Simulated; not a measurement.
# Simulated XPS, UPS and emission spectra of Rb2ThSi3O9, part 2 of 4

Wanted: projected DOS of Rb2ThSi3O9, weighted into photoemission and X-ray emission spectra, at several levels of theory. Spin–orbit coupling is left out of the bands unless a step names it.

DFT, PBE, plane-wave PAW, default files, scalar-relativistic (the session's first sound run).

So far: The starting structure; Self-consistent run, DOS and bands.

## (2) Self-consistent run, DOS and bands (continued)

The intensity has structure finer than the step of the table below, so its rows give means over 1 eV, whole bins alone (the curve runs from -26.1 to 1.44 eV). Peaks (eV: height): Si K-beta -18.2: 56.8, -17.4: 99.7, -5.6: 55.9, -4.2: 76.8; Si K-beta, E along x -18.2: 77.7, -17.4: 91.8, -5.6: 80.8, -4.3: 64.3; Si K-beta, E along y -18.2: 77.7, -17.4: 91.8, -5.6: 80.8, -4.3: 64.3; Si K-beta, E along z -16.6: 153, -13.4: 39.6, -4.1: 106; Si L2,3 -19.3: 90.5, -18.2: 91.6, -7.2: 97.6, -4.5: 20.7.

Shapes are the site's partial DOS without matrix elements, which overweights lines from ligand s bands. Table of intensity by emission energy less the core level's binding energy, zero at the valence-band maximum; means over each step; 7 of 9 lines; values in % of the unpolarised maximum:

| emission energy less the core level's binding energy (eV) | Si K-beta | Si K-beta, E along x | Si K-beta, E along y | Si K-beta, E along z | Si L2,3 | O K | O K, E along x |
| --- | --- | --- | --- | --- | --- | --- | --- |
| -25 | 1.63 | 1.21 | 1.21 | 2.46 | 0.0335 | 0.0369 | 0.0417 |
| -24 | 1.53 | 1.18 | 1.18 | 2.24 | 0.0237 | 0.0336 | 0.0372 |
| -23 | 0.677 | 0.663 | 0.663 | 0.705 | 0.00691 | 0.0213 | 0.0213 |
| -22 | 0.894 | 0.937 | 0.937 | 0.809 | 0.0117 | 0.0244 | 0.0244 |
| -21 | 1.52 | 1.70 | 1.70 | 1.17 | 0.0263 | 0.0301 | 0.0302 |
| -20 | 4.63 | 5.92 | 5.92 | 2.04 | 0.333 | 0.0652 | 0.0674 |
| -19 | 17.5 | 23.8 | 23.8 | 4.85 | 22.1 | 0.373 | 0.397 |
| -18 | 51.9 | 63.3 | 63.3 | 29.3 | 24.6 | 0.580 | 0.630 |
| -17 | 81.4 | 62.7 | 62.7 | 119 | 6.07 | 0.686 | 0.557 |
| -16 | 23.6 | 11.3 | 11.3 | 48.3 | 0.254 | 0.174 | 0.120 |
| -15 | 4.15 | 2.81 | 2.81 | 6.84 | 0.0194 | 0.106 | 0.0960 |
| -14 | 6.14 | 3.54 | 3.54 | 11.3 | 1.95 | 1.37 | 1.06 |
| -13 | 9.53 | 3.56 | 3.56 | 21.5 | 2.73 | 2.77 | 2.33 |
| -12 | 1.67 | 1.12 | 1.12 | 2.76 | 0.0124 | 0.162 | 0.155 |
| -11 | 1.18 | 1.06 | 1.06 | 1.44 | 0.00979 | 0.150 | 0.155 |
| -10 | 1.47 | 1.49 | 1.49 | 1.44 | 0.0131 | 0.207 | 0.223 |
| -9 | 5.32 | 5.35 | 5.35 | 5.25 | 0.224 | 1.07 | 1.17 |
| -8 | 6.25 | 8.00 | 8.00 | 2.75 | 0.334 | 1.56 | 1.98 |
| -7 | 19.8 | 28.4 | 28.4 | 2.54 | 32.6 | 15.7 | 21.5 |
| -6 | 26.7 | 38.0 | 38.0 | 4.14 | 0.107 | 7.58 | 10.8 |
| -5 | 31.1 | 35.5 | 35.5 | 22.2 | 2.80 | 9.47 | 9.53 |
| -4 | 67.3 | 55.5 | 55.5 | 91.0 | 6.65 | 36.8 | 26.9 |
| -3 | 46.9 | 36.0 | 36.0 | 68.5 | 2.51 | 31.4 | 17.8 |
| -2 | 31.5 | 38.1 | 38.1 | 18.5 | 0.754 | 78.2 | 78.2 |
| -1 | 21.9 | 25.9 | 25.9 | 14.0 | 0.476 | 76.7 | 91.9 |
| 0 | 5.42 | 5.54 | 5.54 | 5.18 | 0.0372 | 35.4 | 35.0 |

Window up to 8.5 eV. Shell moments, by row:

| element | shell | occupied states an atom | centre of occupied part (eV) | rms width of occupied part (eV) | centre up to the window's top (eV) | rms width up to the window's top (eV) |
| --- | --- | --- | --- | --- | --- | --- |
| O | 2s | 1.65 | -16.12 | 3.87 | -14.57 | 6.92 |
| O | 2p | 5.127 | -2.602 | 2.523 | -2.22 | 3.117 |
| Rb | 4s | 1.955 | -24.53 | 0.01089 | -24.53 | 0.01089 |
| Rb | 5s | 0.1845 | -9.931 | 8.709 | 4.672 | 6.644 |
| Rb | 4p | 5.863 | -8.682 | 0.2563 | -8.682 | 0.2563 |
| Rb | 5p* | 0.4839 | -2.364 | 1.673 | 6.441 | 3.56 |
| Si | 3s | 0.7119 | -12.8 | 6.099 | -7.724 | 10.27 |
| Si | 3p | 1.637 | -9.743 | 6.778 | -4.822 | 9.701 |
| Th | 7s | 0.4029 | -8.912 | 6.883 | 0.4983 | 9.108 |
| Th | 6p | 5.412 | -14.28 | 1.688 | -14.28 | 1.688 |
| Th | 7p | 0.5281 | -2.286 | 1.909 | -1.847 | 2.703 |
| Th | 6d | 1.814 | -5.85 | 6.044 | 3.699 | 6.55 |
| Th | 5f | 0.7375 | -2.714 | 3.985 | 5.836 | 2.285 |

Recipe: projected DOS times atomic cross section and asymmetry factor (linear light, 54.7° from the polarisation), occupied states only, Fermi edge at 300 K, a Lorentzian width of 0.2 eV growing by 0 eV per eV of binding energy, and a resolution of 0.15 eV. Curves are cut 10 eV under the photon energy, above any shell that the free atom's threshold puts out of reach, or at the lower edge of the window: 7.6 eV at 21.2 eV, 26.1 eV at 100 eV, 26.1 eV at 900 eV, 26.1 eV at 1486.7 eV and 26.1 eV at 5950 eV. A star in tables and legends marks shells that hold the states left over by the projection (0.8 % of the filled ones), a stand-in for orbitals that the files don't project on. Matrix elements of the solid and inelastic losses aren't modelled, nor non-dipole terms, which matter above 3 keV.

How the area divides among the shells (%):

| shell | 21.2 eV | 100 eV | 900 eV | 1486.7 eV | 5950 eV |
| --- | --- | --- | --- | --- | --- |
| O 2s | 0.0 | 20.2 | 32.4 | 27.2 | 14.2 |
| O 2p | 95.2 | 68.1 | 10.8 | 5.7 | 0.8 |
| Rb 4s | 0.0 | 1.8 | 10.2 | 13.0 | 22.0 |
| Rb 4p | 0.0 | 2.8 | 28.8 | 32.4 | 26.4 |
| Si 3s | 0.1 | 0.8 | 2.2 | 2.2 | 1.8 |
| Si 3p | 0.3 | 1.8 | 1.3 | 0.8 | 0.2 |
| Th 6p | 0.0 | 2.2 | 8.0 | 11.9 | 29.6 |
| Th 6d | 3.6 | 0.3 | 1.5 | 2.2 | 3.0 |
| Th 5f | 0.7 | 1.9 | 4.5 | 4.3 | 1.4 |

Cross sections used, in Mb an electron:

| shell | 21.2 eV | 100 eV | 900 eV | 1486.7 eV | 5950 eV |
| --- | --- | --- | --- | --- | --- |
| O 2s | - | 0.26 | 0.0034 | 9.4e-4 | 1.8e-5 |
| O 2p | 2.7 | 0.29 | 3.7e-4 | 6.3e-5 | 3.1e-7 |
| Rb 4s | - | 0.089 | 0.0041 | 0.0017 | 1.1e-4 |
| Rb 4p | - | 0.047 | 0.0038 | 0.0014 | 4.3e-5 |
| Si 3s | 0.13 | 0.076 | 0.0016 | 5.3e-4 | 1.6e-5 |
| Si 3p | 0.15 | 0.070 | 4.1e-4 | 8.8e-5 | 7.5e-7 |
| Th 6p | - | 0.080 | 0.0023 | 0.0011 | 1.0e-4 |
| Th 6d | 3.3 | 0.032 | 0.0013 | 6.2e-4 | 3.2e-5 |
| Th 5f | 1.4 | 0.51 | 0.0095 | 0.0030 | 3.6e-5 |

At this level the gap is 4.65 eV on the path.

## (3) With a Hubbard U

This step: DFT, PBE+U, plane-wave PAW, default files, scalar-relativistic.

Semilocal functionals spread d and f electrons too much; a Hubbard U localises them.

input.yaml reads:

```yaml
crystal:
  lattice:
    - [7.3064, 0.0, 0.0]
    - [-3.6532, 6.3275280102, 0.0]
    - [0.0, 0.0, 10.604]
  atoms:
    - { symbol: Th, position: [0.0, 0.0, 0.5] }
    - { symbol: Th, position: [0.0, 0.0, 0.0] }
    - { symbol: Rb, position: [0.6666666667, 0.3333333333, 0.44068] }
    - { symbol: Rb, position: [0.3333333333, 0.6666666667, 0.94068] }
    - { symbol: Rb, position: [0.3333333333, 0.6666666667, 0.55932] }
    - { symbol: Rb, position: [0.6666666667, 0.3333333333, 0.05932] }
    - { symbol: Si, position: [0.7325, 0.134, 0.75] }
    - { symbol: Si, position: [0.134, 0.4015, 0.25] }
    - { symbol: Si, position: [0.4015, 0.2675, 0.75] }
    - { symbol: Si, position: [0.2675, 0.866, 0.25] }
    - { symbol: Si, position: [0.866, 0.5985, 0.75] }
    - { symbol: Si, position: [0.5985, 0.7325, 0.25] }
    - { symbol: O, position: [0.4931, 0.1032, 0.75] }
    - { symbol: O, position: [0.1032, 0.6101, 0.25] }
    - { symbol: O, position: [0.6101, 0.5069, 0.75] }
    - { symbol: O, position: [0.5069, 0.8968, 0.25] }
    - { symbol: O, position: [0.8968, 0.3899, 0.75] }
    - { symbol: O, position: [0.3899, 0.4931, 0.25] }
    - { symbol: O, position: [0.032, 0.2746, 0.3776] }
    - { symbol: O, position: [0.2746, 0.2426, 0.8776] }
    - { symbol: O, position: [0.2426, 0.968, 0.3776] }
    - { symbol: O, position: [0.968, 0.7254, 0.8776] }
    - { symbol: O, position: [0.7254, 0.7574, 0.3776] }
    - { symbol: O, position: [0.7574, 0.032, 0.8776] }
    - { symbol: O, position: [0.968, 0.7254, 0.6224] }
    - { symbol: O, position: [0.7254, 0.7574, 0.1224] }
    - { symbol: O, position: [0.7574, 0.032, 0.6224] }
    - { symbol: O, position: [0.032, 0.2746, 0.1224] }
    - { symbol: O, position: [0.2746, 0.2426, 0.6224] }
    - { symbol: O, position: [0.2426, 0.968, 0.1224] }
kpoints:
  mp_grid: { grid: [3, 3, 2] }
  band_path:
    path:
      - [[0.0, 0.0, 0.0], [0.5, 0.0, 0.0], [0.333333, 0.333333, 0.0], [0.0, 0.0, 0.0], [0.0, 0.0, 0.5], [0.5, 0.0, 0.5], [0.333333, 0.333333, 0.5], [0.0, 0.0, 0.5]]
      - [[0.5, 0.0, 0.5], [0.5, 0.0, 0.0]]
      - [[0.333333, 0.333333, 0.5], [0.333333, 0.333333, 0.0]]
    npoints: 6
scf:
  occupations: { method: fermi_dirac, width: 0.02 }
  n_extra_bands: 40
hamiltonian:
  xc: pbe
  pseudopotentials: { kind: paw }
  hubbard: [{ species: Th, l: f, u_eff: 6 }]
output:
  forces: true
  stress: true
  dos:
    projected:
      site_lists:
        Th1: [0, 1]
        Rb3: [2, 3, 4, 5]
        Si7: [6, 7, 8, 9, 10, 11]
        O13: [12, 13, 14, 15, 16, 17]
        O19: [18, 19, 20, 21, 22, 23, 24, 25, 26, 27, 28, 29]
    de: 0.05
    e_range: [-30, 12]
    nscf_kmesh: { grid: [6, 6, 4] }
  fatbands: true
```

Command:

```bash
dft run input.yaml --threads 4 --pin off --max-ram 8192MiB --backend cpu --events-out ev --progress --plain --runs-dir out
```

Numbers of over 12 decimals in the logs are rounded to 6 here.

What it wrote:

```text
[...]
Rb: projections on atomic orbitals take those of the free atom [Ar 3d10] 4s2 4p6 5s1, of charge +0.00 (hamiltonian.pseudopotentials.projection_atoms); the dataset's partial waves leave at most 2.5e-6 of an orbital's norm unspanned inside its sphere
Si: projections on atomic orbitals take those of the free atom [Ne] 3s2 3p2, of charge +0.00 (hamiltonian.pseudopotentials.projection_atoms); the dataset's partial waves leave at most 6.1e-8 of an orbital's norm unspanned inside its sphere
O: projections on atomic orbitals take those of the free atom [He] 2s2 2p4, of charge +0.00 (hamiltonian.pseudopotentials.projection_atoms); the dataset's partial waves leave at most 1.9e-8 of an orbital's norm unspanned inside its sphere
[...]
Crystal: 30 atoms, lattice volume = 490.238 Å³
Basis set: ecut = 420 eV, 9551 PW (Γ), exchange–correlation on 100×100×144 points (8 copies of the dense FFT grid, shifted against one another)
Bands: 136, of which v1, the nominal top of the filled ones, is band 96 counted from 1 (95 counted from 0)
Symmetry: 12 space group operations
[...]
k-points: 6 of 18
[...]
SCF iter   1: F=—  HF=-53612.571120 eV  |F-HF|=—  |Δ(HF+E_count)|=         —  Δρ=6.89e-2  dr2=3.04e1  ethr=3.10e-3  ⟨swp⟩=6.0  Hψ=3657  notcnv=0  defer=69
[...]
SCF iter  10: F=-53603.808128 eV  HF=-53603.808128 eV  |F-HF|=3.67e-9  |Δ(HF+E_count)|=   1.05e-7  Δρ=6.87e-7  dr2=2.83e-9  ethr=5.21e-11  ⟨swp⟩=14.5  Hψ=5592  notcnv=0
SCF 1 converged in 10 iterations: F = -53603.808128 eV  dr2 = 2.83e-9
[...]
NSCF: frozen V_eff on 57 k-points
[...]
SCF converged after 10 iterations
Free energy (F): -53603.808128 eV
[...]
Internal energy: -53603.808128 eV  (E = F + TS)
E sigma→0 (E₀):  -53603.808128 eV
Fermi energy:    6.896480 eV
[...]
--- Forces (eV/Å), atoms counted from 1 ---
  atom   1  Th    -0.00000000    -0.00000000     0.00000000
  atom   2  Th     0.00000000    -0.00000000     0.00000000
  atom   3  Rb     0.00000000     0.00000000     0.00542178
  atom   4  Rb    -0.00000000    -0.00000000     0.00542178
  atom   5  Rb    -0.00000000    -0.00000000    -0.00542178
  atom   6  Rb     0.00000000     0.00000000    -0.00542178
  atom   7  Si    -0.07490283    -0.02212109     0.00000000
  atom   8  Si    -0.05660884     0.05380721     0.00000000
  atom   9  Si     0.01829399     0.07592830     0.00000000
  atom  10  Si     0.07490283     0.02212109     0.00000000
  atom  11  Si     0.05660884    -0.05380721     0.00000000
  atom  12  Si    -0.01829399    -0.07592830     0.00000000
  atom  13  O     -0.12906218    -0.52431272     0.00000000
  atom  14  O     -0.51859922    -0.15038523     0.00000000
  atom  15  O     -0.38953704     0.37392749     0.00000000
  atom  16  O      0.12906218     0.52431272     0.00000000
  atom  17  O      0.51859922     0.15038523     0.00000000
  atom  18  O      0.38953704    -0.37392749     0.00000000
  atom  19  O     -0.29224699     0.00097598     0.31957187
  atom  20  O     -0.14527827     0.25358131     0.31957187
  atom  21  O      0.14696872     0.25260533     0.31957187
  atom  22  O      0.29224699    -0.00097598     0.31957187
  atom  23  O      0.14527827    -0.25358131     0.31957187
  atom  24  O     -0.14696872    -0.25260533     0.31957187
  atom  25  O      0.29224699    -0.00097598    -0.31957187
  atom  26  O      0.14527827    -0.25358131    -0.31957187
  atom  27  O     -0.14696872    -0.25260533    -0.31957187
  atom  28  O     -0.29224699     0.00097598    -0.31957187
  atom  29  O     -0.14527827     0.25358131    -0.31957187
  atom  30  O      0.14696872     0.25260533    -0.31957187
  max |Σ_I F_I| component: 2.22e-16 eV/Å
--- Stress (GPa, compression-positive) ---
        5.780971      -0.000000      -0.000000
        0.000000       5.780971       0.000000
       -0.000000       0.000000       6.228275
  P = ⅓ Tr σ = 5.9301 GPa (59.301 kbar)
--- Band table (eV; the first three rows and the last of 6) ---
  k-point 0: bands = [... 92 lower, 4.2378, 4.4804, 4.5225, 4.5225, 9.1986, 11.0482, 11.0840, 11.0840, ... 36 higher]
  k-point 1: bands = [... 92 lower, 4.2336, 4.2336, 4.3554, 4.3554, 9.8925, 9.8925, 11.3003, 11.3003, ... 36 higher]
  k-point 2: bands = [... 92 lower, 4.2875, 4.4386, 4.4733, 4.5512, 9.9529, 10.7976, 10.9888, 11.1321, ... 36 higher]
  k-point 5: bands = [... 92 lower, 4.3405, 4.3405, 4.3742, 4.3742, 10.9152, 10.9152, 11.2698, 11.2698, ... 36 higher]
Occupation matrices written to <dir>
```

Run time: 1.8 min. Hardware: 4 threads of Arm Neoverse V2, shared host; peak memory 4.1 GiB.

Numbers from this step:

* free energy: -53603.8081 eV
* Fermi energy: 6.896 eV
* pressure: 5.930 GPa
* gap on the k-mesh: 4.647 eV
* share of occupied states in no projected shell: 0.0081 of the occupied states in the window
* gap on the path: 4.627 eV
* least direct gap on the path: 4.676 eV
* valence top on path: 0.021 eV

Electronic bands along the path, in eV, zero at the valence-band maximum; v1 is the highest filled band, c1 the lowest empty one:

| point | v4 | v3 | v2 | v1 | c1 | c2 |
| --- | --- | --- | --- | --- | --- | --- |
| Γ | -0.31 | -0.07 | -0.03 | -0.03 | 4.65 | 6.50 |
| halfway | -0.32 | -0.08 | -0.06 | -0.02 | 5.10 | 6.31 |
| M | -0.19 | -0.16 | -0.10 | 0.02 | 5.99 | 6.06 |
| halfway | -0.26 | -0.11 | -0.10 | 0.01 | 6.04 | 6.11 |
| K | -0.33 | -0.09 | -0.09 | 0.00 | 6.14 | 6.14 |
| halfway | -0.28 | -0.10 | -0.06 | -0.02 | 5.23 | 6.29 |
| Γ | -0.31 | -0.07 | -0.03 | -0.03 | 4.65 | 6.50 |
| halfway | -0.28 | -0.11 | -0.11 | -0.11 | 4.83 | 6.06 |
| A | -0.32 | -0.32 | -0.20 | -0.20 | 5.34 | 5.34 |
| halfway | -0.23 | -0.23 | -0.19 | -0.19 | 5.70 | 5.70 |
| L | -0.21 | -0.21 | -0.16 | -0.16 | 6.31 | 6.31 |
| halfway | -0.21 | -0.21 | -0.17 | -0.17 | 6.34 | 6.34 |
| H | -0.21 | -0.21 | -0.18 | -0.18 | 6.36 | 6.36 |
| halfway | -0.23 | -0.23 | -0.19 | -0.19 | 5.81 | 5.81 |
| A | -0.32 | -0.32 | -0.20 | -0.20 | 5.34 | 5.34 |
| jump to L | -0.21 | -0.21 | -0.16 | -0.16 | 6.31 | 6.31 |
| halfway | -0.19 | -0.16 | -0.14 | -0.05 | 6.10 | 6.17 |
| M | -0.19 | -0.16 | -0.10 | 0.02 | 5.99 | 6.06 |
| jump to H | -0.21 | -0.21 | -0.18 | -0.18 | 6.36 | 6.36 |
| halfway | -0.30 | -0.13 | -0.13 | -0.05 | 6.24 | 6.24 |
| K | -0.33 | -0.09 | -0.09 | 0.00 | 6.14 | 6.14 |

Of the projections kept (Th d, Rb s, Rb p, Si s, Si p, O s, O p, not projected), the largest for each band there; the rest of the weight can lie on other orbitals:

| point | v4 | v3 | v2 | v1 | c1 | c2 |
| --- | --- | --- | --- | --- | --- | --- |
| Γ | O p 0.96 | O p 0.96 | O p 0.96 | O p 0.96 | Rb s 0.63 | Th d 0.79 |
| M | O p 0.94 | O p 0.97 | O p 0.98 | O p 0.96 | Rb s 0.59 | Rb s 0.32 |
| K | O p 0.95 | O p 0.97 | O p 0.97 | O p 0.96 | Rb s 0.37 | Rb s 0.37 |
| Γ | O p 0.96 | O p 0.96 | O p 0.96 | O p 0.96 | Rb s 0.63 | Th d 0.79 |
| A | O p 0.92 | O p 0.92 | O p 0.95 | O p 0.95 | Rb s 0.61 | Rb s 0.61 |
| L | O p 0.96 | O p 0.96 | O p 0.96 | O p 0.96 | Rb s 0.38 | Rb s 0.38 |

This run's widths, added to any smearing of the DOS itself: Gaussian 0.35 eV, Lorentzian 0.05 eV. Table of intensity by binding energy, zero at the valence-band maximum; values in % of the maximum within 13 eV:

| binding energy (eV) | 21.2 eV | 60 eV | 250 eV | 1486.7 eV | 5950 eV |
| --- | --- | --- | --- | --- | --- |
| -1 | 0.485 | 0.492 | 0.303 | 0.0264 | 0.0200 |
| 0 | 41.1 | 41.6 | 24.4 | 1.33 | 0.589 |
| 1 | 70.1 | 71.1 | 42.4 | 3.17 | 1.76 |
| 2 | 73.8 | 72.8 | 44.1 | 3.24 | 2.71 |
| 3 | 42.3 | 44.5 | 31.4 | 3.35 | 2.24 |
| 4 | 42.3 | 41.6 | 29.1 | 2.91 | 2.95 |
| 5 | 1.78 | 1.79 | 1.34 | 0.181 | 0.180 |
| 6 | 1.34 | 1.39 | 1.02 | 0.125 | 0.107 |
| 7 | 28.5 | 31.3 | 27.8 | 4.64 | 4.24 |
| 8 | - | 0.469 | 1.52 | 1.29 | 1.30 |
| 9 | - | 3.21 | 25.2 | 25.0 | 25.0 |
| 10 | - | 0.105 | 0.319 | 0.262 | 0.282 |
| 11 | - | 0.0780 | 0.159 | 0.104 | 0.142 |
| 12 | - | 0.0924 | 0.157 | 0.0918 | 0.179 |
| 13 | - | 0.281 | 0.397 | 0.257 | 0.722 |
| 14 | - | 26.1 | 30.7 | 23.7 | 76.2 |
| 15 | - | 0.228 | 0.452 | 0.203 | 0.453 |
| 16 | - | 0.698 | 2.21 | 0.617 | 0.634 |
| 17 | - | 12.6 | 41.0 | 11.1 | 10.4 |
| 18 | - | 16.7 | 53.9 | 15.0 | 14.9 |
| 19 | - | 6.87 | 22.5 | 6.25 | 5.49 |
| 20 | - | 0.155 | 0.478 | 0.145 | 0.165 |
| 21 | - | 0.0573 | 0.170 | 0.0611 | 0.0905 |
| 22 | - | 0.0373 | 0.118 | 0.0551 | 0.103 |
| 23 | - | 0.0351 | 0.146 | 0.0972 | 0.216 |
| 24 | - | 0.173 | 1.19 | 1.04 | 2.51 |
| 25 | - | 0.328 | 2.36 | 2.08 | 5.05 |
| 26 | - | - | - | - | - |

Spectra as before, but with a recipe of its own (widths, and in some runs the light), which changes peak heights and what is resolved: Gaussian 0.35 eV, Lorentzian 0.05 eV plus 0 times the binding energy, linear light, analyser at 0°, Fermi edge at 77 K; some photon energies differ too.

The two runs compared:

| quantity | this run | base run | difference |
| --- | --- | --- | --- |
| gap on the path (eV) | 4.6265 | 4.6517 | -0.0252 |
| least direct gap on the path (eV) | 4.6761 | 4.7312 | -0.0551 |
| gap on the k-mesh (eV) | 4.6475 | 4.6670 | -0.0195 |

The two runs differ clearly in the least direct gap on the path: 4.68 eV against 4.73 eV.

(Part 2 of 4 ends here.)

[Logs are printed without paths, hosts, clocks, repeated set-up lines and the standing remarks that a program may print on its own settings, such as how far it seeks lower states.]

[Hosts, paths, dates, database ids (printed as entryN), source tags and the programs' standing remarks are cut or masked in the printed files.]

[Maps of the electrostatic potential energy from the program leave out the sawtooth potential of an applied field or a dipole correction, so their vacuum need not be flat; work functions include it.]

[Peak lists hold at most the 14 tallest peaks of each spectrum; further lines can be left out.]
